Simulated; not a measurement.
## Optical spectrum of PtI2 (model structure), level by level

Aim: to see which settings the spectrum of PtI2 (model structure) depends on, and what each costs. The structure is a model built here, which may or may not match a known phase.

Program: an electronic-structure code. Level of theory: DFT, PBE, plane-wave PAW, default files, scalar-relativistic, independent-particle optical response without local fields. Results are calculated unless marked as measured.

**1. The starting structure**

The cell holds 3 atoms: 1 Pt and 2 I. Cell: a = 3.997 Å, b = 3.997 Å, c = 30.520 Å, α = 90.0°, β = 90.0°, γ = 60.0°. All Ni replaced by Pt in a single layer of NiI2. Vacuum lies along c. The height across the vacuum is the one that the program set for its solve, not the one typed.

**2. Relaxation**

The structure was built or cut out here, so it is relaxed before any spectrum is computed.

This step: DFT, PBE, plane-wave PAW, default files, scalar-relativistic, relaxation.

Contents of input.yaml:

```yaml
crystal:
  lattice:
    - [3.99656119, 0.0, 0.0]
    - [1.9982806, 3.46112352, 0.0]
    - [0.0, 0.0, 19.27233333]
  atoms:
    - { symbol: Pt, position: [0.0, 0.0, 0.5] }
    - { symbol: I, position: [0.33333333, 0.33333333, 0.587178] }
    - { symbol: I, position: [0.66666667, 0.66666667, 0.412822] }
  periodic: [true, true, false]
kpoints:
  mp_grid: { grid: [8, 8, 1] }
scf:
  occupations: { method: fermi_dirac, width: 0.05 }
hamiltonian:
  xc: pbe
  pseudopotentials: { kind: paw }
output:
  forces: true
  stress: true
relax:
  f_tol: 0.02
  max_steps: 50
  cell: {}
```

Started as:

```console
> dft run input.yaml --threads 4 --pin off --max-ram 8192MiB --backend cpu --events-out ev --progress --plain --runs-dir out
```

Numbers of over 12 decimals in the logs are rounded to 6 here.

The program printed:

```text
[...]
F+E_penalty+E_count = -27548.47415516 eV   max|allowed force component| = 7.344e-3 eV/Å   (the final SCF, on the basis selected at the relaxed cell)
  cell:  # Å, volume = 436.1261 Å³
    - [4.062047, -2.9340524285092606e-9, 0]
    - [2.031024, 3.517836, 0]
    - [0, 0, 30.520494]
  atoms:
    - { symbol: Pt, position: [0, 0, 0.315728] }
    - { symbol: I, position: [0.333333, 0.333333, 0.366342] }
    - { symbol: I, position: [0.666667, 0.666667, 0.265113] }
[key lines of the parts left out:]
SCF converged after 10 iterations
Free energy (F): -27548.474155 eV
Fermi energy:    -4.519104 eV
P = ½ c Tr σ = 0.0403 N/m
```

Wall time 12 s (4 threads of Intel Xeon Platinum 8488C (Sapphire Rapids), shared host); peak memory 0.88 GiB.

With the open boundary the program solves in a cell lengthened to 30.5 Å along the normal; volumes below are of that cell.

The steps of the relaxation:

```
step  energy less that of the first step (eV)  largest force component (eV/Å)  volume (Å³)
   1                                   0.0000                          0.6316       422.18
   2                                  -0.0214                          0.6366       427.95
   3                                  -0.0729                          0.0513       430.41
   4                                  -0.0745                          0.0074       433.04
   5                                  -0.0750                          0.0075       436.13
  6*                                  -0.0755                          0.0073       436.13
```

Relaxation steps marked * repeat the geometry before them on a plane-wave basis chosen anew for their cell, so energy and pressure can jump there.

The run keeps the 12 symmetry operations that it works with, so distortions that break them were not tested.

```
cell as run  before  after  change
      a (Å)   3.997  4.062  +1.6 %
      b (Å)   3.997  4.062  +1.6 %
```

The atoms that moved most (Å, along periodic axes as changes of fractional coordinates times the final cell, across vacuum about the mean position):

```
atom     dx     dy      dz  length
  I3  0.000  0.000   0.135   0.135
  I2  0.000  0.000  -0.135   0.135
```

Final coordinates:

```xyz
3
Lattice="4.0620 0.0000 0.0000 2.0310 3.5178 0.0000 0.0000 0.0000 30.5205" Properties=species:S:1:pos:R:3
Pt    0.0000    0.0000    9.6362
I     2.0310    1.1726   11.1809
I     4.0620    2.3452    8.0914
```

The relaxation ends with a largest force component of 0.0073 eV/Å.

**3. Spectrum**

The spectrum is a sum over vertical transitions between filled and empty bands at the fixed density, so many empty bands are needed.

This step: DFT, PBE, plane-wave PAW, default files, scalar-relativistic, independent-particle optical response without local fields.

Contents of input.yaml:

```yaml
crystal:
  lattice:
    - [4.0620472057, -2.9e-09, 0.0]
    - [2.0310236054, 3.5178360701, 0.0]
    - [0.0, 0.0, 18.09]
  atoms:
    - { symbol: Pt, position: [0.0, 0.0, 0.5] }
    - { symbol: I, position: [0.3333333333, 0.3333333333, 0.5853942392] }
    - { symbol: I, position: [0.6666666667, 0.6666666667, 0.4146057608] }
kpoints:
  mp_grid: { grid: [10, 10, 1] }
scf:
  occupations: { method: fermi_dirac, width: 0.05 }
hamiltonian:
  xc: pbe
  pseudopotentials: { kind: paw }
output:
  optics:
    e_range: [0, 12]
    de: 0.05
    sigma: 0.1
    drude_damping: 0.1
    nscf_kmesh: { grid: [18, 18, 1] }
    bands: { spectra_wanted_up_to: 12 }
```

The program printed:

```text
[...]
Crystal: 3 atoms, lattice volume = 258.499 Å³
Basis set: ecut = 420 eV, 5017 PW (Γ)
Bands: 32, of which v1, the nominal top of the filled ones, is band 26 counted from 1 (25 counted from 0)
[...]
k-points: 14 of 100
[...]
SCF 1 converged in 12 iterations: F = -27548.481902 eV  dr2 = 3.09e-12
[...]
SCF converged after 12 iterations
Free energy (F): -27548.481902 eV
[...]
Fermi energy:    0.680892 eV
[...]
(head of the table of spectra)
# intraband_term = drude
# n_periodic_directions = 2
# eps1_interband_at_0(xx yy zz xy xz yz) = 50.477411 50.477411 3.458804 -0.000000 -0.000000 0.000000
# eps1_interband_at_0_completed(xx yy zz) = 50.539980 50.539980 3.522072
# k_sum = mesh_cells
# eps2_relative_error = 0.0010
# drude_weight_relative_error = 0.0070
# eps1_interband_at_0_relative_error = 0.0049
# f_sum_interband_n_eff(xx yy zz) = 24.256050 24.256050 25.110319
# f_sum_interband_n_eff_momentum_only(xx yy zz) = 16.834614 16.834614 17.486657
# fermi_ev = 0.675238
# fermi_mp_grid = 18 18 1
# fermi_mp_shift = 0 0 0
# occupation_method = fermi_dirac
# smearing_width_ev = 5e-2
# drude_damping_ev = 1e-1
# drude_plasma_energy_squared_ev2(xx yy zz xy xz yz) = 5.551076 5.551076 0.000000 -0.000000 0.000000 0.000000
# drude_plasma_energy_ev(xx yy zz) = 2.356072 2.356072 0.000000
# f_sum_intraband_n_eff(xx yy zz) = 1.040691 1.040691 0.000000
# f_sum_n_eff(xx yy zz) = 25.296740 25.296740 25.110319 of n_electrons = 52.000000
```

Wall time 38 s (4 threads); peak memory 1.8 GiB.

Read-outs, printed or worked out from the files:

```
strongest absorbance peak                           : 4.854 eV
peak absorbance                                     : 18.85 %
bands summed                                        : 71
spectra valid up to                                 : 17.22 eV
program's estimate of the k-sum error in Im epsilon : 0.1 %
electrons in the f-sum                              : 25.30
```

The absorbance of the free sheet, E ∥ x or y has structure finer than the step of the table below, so its rows give means over 0.25 eV, whole bins alone (the curve runs from 0.3 to 12 eV). Peaks (eV: height): 2.600: 7.22, 3.500: 7.64, 4.850: 18.9, 7.000: 11.3, 9.050: 14.3, 10.200: 14.7, 10.850: 14.3.

Absorbance of the free sheet, E ∥ x or y against photon energy; means over each step:

```
photon energy (eV)  absorbance of the free sheet, E ∥ x or y (%)
              0.50                                          8.69
              0.75                                          1.15
              1.00                                         0.510
              1.25                                         0.329
              1.50                                         0.357
              1.75                                          2.29
              2.00                                          6.22
              2.25                                          5.26
              2.50                                          6.53
              2.75                                          5.14
              3.00                                          3.60
              3.25                                          4.28
              3.50                                          6.52
              3.75                                          1.59
              4.00                                         0.729
              4.25                                          5.13
              4.50                                          16.2
              4.75                                          18.6
              5.00                                          16.2
              5.25                                          10.8
              5.50                                          7.07
              5.75                                          6.19
              6.00                                          6.01
              6.25                                          6.98
              6.50                                          9.59
              6.75                                          9.37
              7.00                                          10.8
              7.25                                          9.77
              7.50                                          7.33
              7.75                                          7.47
              8.00                                          8.09
              8.25                                          7.24
              8.50                                          7.79
              8.75                                          9.38
              9.00                                          13.1
              9.25                                          11.8
              9.50                                          10.7
              9.75                                          11.9
             10.00                                          13.8
             10.25                                          13.0
             10.50                                          9.74
             10.75                                          12.7
             11.00                                          10.7
             11.25                                          8.50
             11.50                                          8.77
             11.75                                          8.25
```

**4. Functional r2SCAN**

The geometry of step 3 again, with the functional and the cutoff changed.

One rung up from the GGA: a meta-GGA.

This step: DFT, r2SCAN, plane-wave PAW, default files, scalar-relativistic, independent-particle optical response without local fields.

Changes to input.yaml since step 3:

```diff
@@ -14,3 +14,3 @@
 hamiltonian:
-  xc: pbe
+  xc: r2scan
   pseudopotentials: { kind: paw }
```

Total energies of two functionals don't compare. The cutoff isn't typed and follows the default for these files.

The program printed:

```text
[...]
Crystal: 3 atoms, lattice volume = 258.499 Å³
Basis set: ecut = 500 eV, 6635 PW (Γ), exchange–correlation on 120×120×540 points (64 copies of the dense FFT grid, shifted against one another)
Bands: 32, of which v1, the nominal top of the filled ones, is band 26 counted from 1 (25 counted from 0)
[...]
k-points: 14 of 100
[...]
SCF 1 converged in 12 iterations: F = -27592.452196 eV  dr2 = 1.83e-12
[...]
SCF converged after 12 iterations
Free energy (F): -27592.452196 eV
[...]
Fermi energy:    0.549161 eV
[...]
(head of the table of spectra)
# intraband_term = drude
# n_periodic_directions = 2
[...]
# eps1_interband_at_0_completed(xx yy zz) = 50.434080 50.434080 3.288242
# k_sum = mesh_cells
# eps2_relative_error = 0.0011
# drude_weight_relative_error = 0.0077
# eps1_interband_at_0_relative_error = 0.0053
# f_sum_interband_n_eff(xx yy zz) = 24.938213 24.938213 25.785845
# f_sum_interband_n_eff_momentum_only(xx yy zz) = 15.868469 15.868469 16.452948
# fermi_ev = 0.544257
# fermi_mp_grid = 18 18 1
# fermi_mp_shift = 0 0 0
# occupation_method = fermi_dirac
# smearing_width_ev = 5e-2
# drude_damping_ev = 1e-1
[...]
# drude_plasma_energy_ev(xx yy zz) = 2.343123 2.343123 0.000000
# f_sum_intraband_n_eff(xx yy zz) = 1.029283 1.029283 0.000000
# f_sum_n_eff(xx yy zz) = 25.967496 25.967496 25.785845 of n_electrons = 52.000000
```

Run time: 81 s. Hardware: 4 threads; peak memory 2.2 GiB.

This step gave:

* strongest absorbance peak: 5.438 eV
* peak absorbance: 21.78 %
* bands summed: 70
* spectra valid up to: 17.71 eV
* program's estimate of the k-sum error in Im epsilon: 0.11 %
* electrons in the f-sum: 25.97

The absorbance of the free sheet has structure finer than the step of the table below, so its rows give means over 0.25 eV, whole bins alone (the curve runs from 0.3 to 12 eV). Peaks (eV: height): base run 2.600: 7.22, 3.500: 7.64, 4.850: 18.9, 7.000: 11.3, 9.050: 14.3, 10.200: 14.7, 10.850: 14.3; functional r2SCAN 2.750: 7.32, 3.700: 8.02, 5.450: 21.7, 7.450: 11.5, 9.700: 14.9, 10.850: 15.3, 11.500: 15.3.

The runs together. Table of absorbance of the free sheet by photon energy; means over each step:

```
photon energy (eV)  base run (%)  functional r2SCAN (%)
              0.50          8.69                   8.36
              0.75          1.15                   1.07
              1.00         0.510                  0.505
              1.25         0.329                  0.323
              1.50         0.357                  0.235
              1.75          2.29                  0.588
              2.00          6.22                   3.92
              2.25          5.26                   6.23
              2.50          6.53                   5.27
              2.75          5.14                   6.81
              3.00          3.60                   4.61
              3.25          4.28                   3.50
              3.50          6.52                   5.01
              3.75          1.59                   6.16
              4.00         0.729                   1.05
              4.25          5.13                  0.527
              4.50          16.2                   2.03
              4.75          18.6                   8.78
              5.00          16.2                   16.2
              5.25          10.8                   18.9
              5.50          7.07                   17.9
              5.75          6.19                   8.29
              6.00          6.01                   6.77
              6.25          6.98                   5.73
              6.50          9.59                   5.59
              6.75          9.37                   7.26
              7.00          10.8                   8.80
              7.25          9.77                   10.3
              7.50          7.33                   10.9
              7.75          7.47                   9.16
              8.00          8.09                   7.74
              8.25          7.24                   6.89
              8.50          7.79                   8.11
              8.75          9.38                   7.86
              9.00          13.1                   7.40
              9.25          11.8                   8.47
              9.50          10.7                   10.5
              9.75          11.9                   14.2
             10.00          13.8                   11.6
             10.25          13.0                   11.4
             10.50          9.74                   12.3
             10.75          12.7                   14.5
             11.00          10.7                   12.0
             11.25          8.50                   10.5
             11.50          8.77                   13.9
             11.75          8.25                   9.96
```

The strongest peak goes from 4.85 to 5.44 eV, at 2.1 times the base run's time.

**5. Another setting tried**

In this try the input is made faulty on purpose, to show what that does.

This step: DFT, PBE, plane-wave PAW, default files, scalar-relativistic, independent-particle optical response without local fields.

Changes to input.yaml since step 4:

```diff
@@ -13,4 +13,5 @@
   occupations: { method: fermi_dirac, width: 0.05 }
+  max_iter: 60
 hamiltonian:
-  xc: r2scan
+  xc: pbe
   pseudopotentials: { kind: paw }
@@ -24 +25,2 @@
     bands: { spectra_wanted_up_to: 12 }
+    scheme: lorentzian
```

The program printed:

```text
Error: YAML parse error: error: line 26 column 5: unknown variant `lorentzian`, expected one of fermi_dirac, gaussian, methfessel_paxton
  --> <input>:26:5
   |
24 |     nscf_kmesh: { grid: [18, 18, 1] }
25 |     bands: { spectra_wanted_up_to: 12 }
26 |     scheme: lorentzian
   |     ^ unknown variant `lorentzian`, expected one of fermi_dirac, gaussian, methfessel_paxton
```

The job ended after 0.02 s (4 threads; peak memory 0.03 GiB).

The run ended with an error.

The program's message: “Error: YAML parse error: error: line 26 column 5: unknown variant `lorentzian`, expected one of fermi_dirac, gaussian, methfessel_paxton”

The change that led to it: output.optics.scheme = "lorentzian".

The base run's input doesn't have this fault.

**6. Coarser mesh, 6×6×1**

A change of the response mesh tests the sum over the zone.

Changes to input.yaml since step 5:

```diff
@@ -13,3 +13,2 @@
   occupations: { method: fermi_dirac, width: 0.05 }
-  max_iter: 60
 hamiltonian:
@@ -23,4 +22,3 @@
     drude_damping: 0.1
-    nscf_kmesh: { grid: [18, 18, 1] }
+    nscf_kmesh: { grid: [6, 6, 1] }
     bands: { spectra_wanted_up_to: 12 }
-    scheme: lorentzian
```

The program printed:

```text
[...]
Crystal: 3 atoms, lattice volume = 258.499 Å³
Basis set: ecut = 420 eV, 5017 PW (Γ)
Bands: 32, of which v1, the nominal top of the filled ones, is band 26 counted from 1 (25 counted from 0)
[...]
k-points: 14 of 100
[...]
SCF 1 converged in 12 iterations: F = -27548.481902 eV  dr2 = 3.09e-12
[...]
SCF converged after 12 iterations
Free energy (F): -27548.481902 eV
[...]
Fermi energy:    0.680892 eV
[...]
(head of the table of spectra)
# intraband_term = drude
# n_periodic_directions = 2
[...]
# eps1_interband_at_0_completed(xx yy zz) = 50.572706 50.572706 3.522946
# k_sum = mesh_cells
# eps2_relative_error = 0.0027
# drude_weight_relative_error = 0.0116
# eps1_interband_at_0_relative_error = 0.0154
# f_sum_interband_n_eff(xx yy zz) = 24.287587 24.287587 25.134396
# f_sum_interband_n_eff_momentum_only(xx yy zz) = 16.837069 16.837069 17.491790
# fermi_ev = 0.675171
# fermi_mp_grid = 6 6 1
# fermi_mp_shift = 0 0 0
# occupation_method = fermi_dirac
# smearing_width_ev = 5e-2
# drude_damping_ev = 1e-1
[...]
# drude_plasma_energy_ev(xx yy zz) = 2.355468 2.355468 0.000000
# f_sum_intraband_n_eff(xx yy zz) = 1.040157 1.040157 0.000000
# f_sum_n_eff(xx yy zz) = 25.327744 25.327744 25.134396 of n_electrons = 52.000000
```

Wall time 20 s (4 threads); peak memory 1.3 GiB.

Read-outs, printed or worked out from the files:

| Quantity | Value |
| --- | --- |
| strongest absorbance peak | 4.854 eV |
| peak absorbance | 18.85 % |
| bands summed | 71 |
| spectra valid up to | 17.23 eV |
| program's estimate of the k-sum error in Im epsilon | 0.27 % |
| electrons in the f-sum | 25.33 |

The absorbance of the free sheet has structure finer than the step of the table below, so its rows give means over 0.5 eV, whole bins alone (the curve runs from 0.3 to 12 eV). Peaks (eV: height): base run 2.60: 7.22, 3.50: 7.64, 4.85: 18.9, 7.00: 11.3, 9.05: 14.3, 10.20: 14.7, 10.85: 14.3; coarser mesh, 6×6×1 2.60: 7.22, 3.50: 7.64, 4.85: 18.9, 7.00: 11.3, 9.05: 14.3, 10.20: 14.6, 10.85: 14.3.

The runs together. Table of absorbance of the free sheet by photon energy; means over each step:

```
photon energy (eV)  base run (%)  coarser mesh, 6×6×1 (%)
               1.0         0.538                    0.538
               1.5         0.567                    0.572
               2.0          5.27                     5.27
               2.5          6.05                     6.06
               3.0          3.80                     3.81
               3.5          5.08                     5.08
               4.0          1.13                     1.13
               4.5          14.7                     14.7
               5.0          15.7                     15.7
               5.5          7.57                     7.56
               6.0          6.16                     6.17
               6.5          8.93                     8.93
               7.0          10.4                     10.4
               7.5          7.84                     7.85
               8.0          7.77                     7.77
               8.5          7.88                     7.88
               9.0          12.2                     12.2
               9.5          10.9                     10.9
              10.0          13.6                     13.6
              10.5          10.7                     10.7
              11.0          11.0                     11.1
              11.5          8.42                     8.43
```

The strongest peak stays at 4.85 eV, in 53 % of the base run's time.

(Continued in part 2 of 2.)

[Logs are printed without paths, hosts, clocks, repeated set-up lines and the standing remarks that a program may print on its own settings, such as how far it seeks lower states.]

[Hosts, paths, dates, database ids (printed as entryN), source tags and the programs' standing remarks are cut or masked in the printed files.]
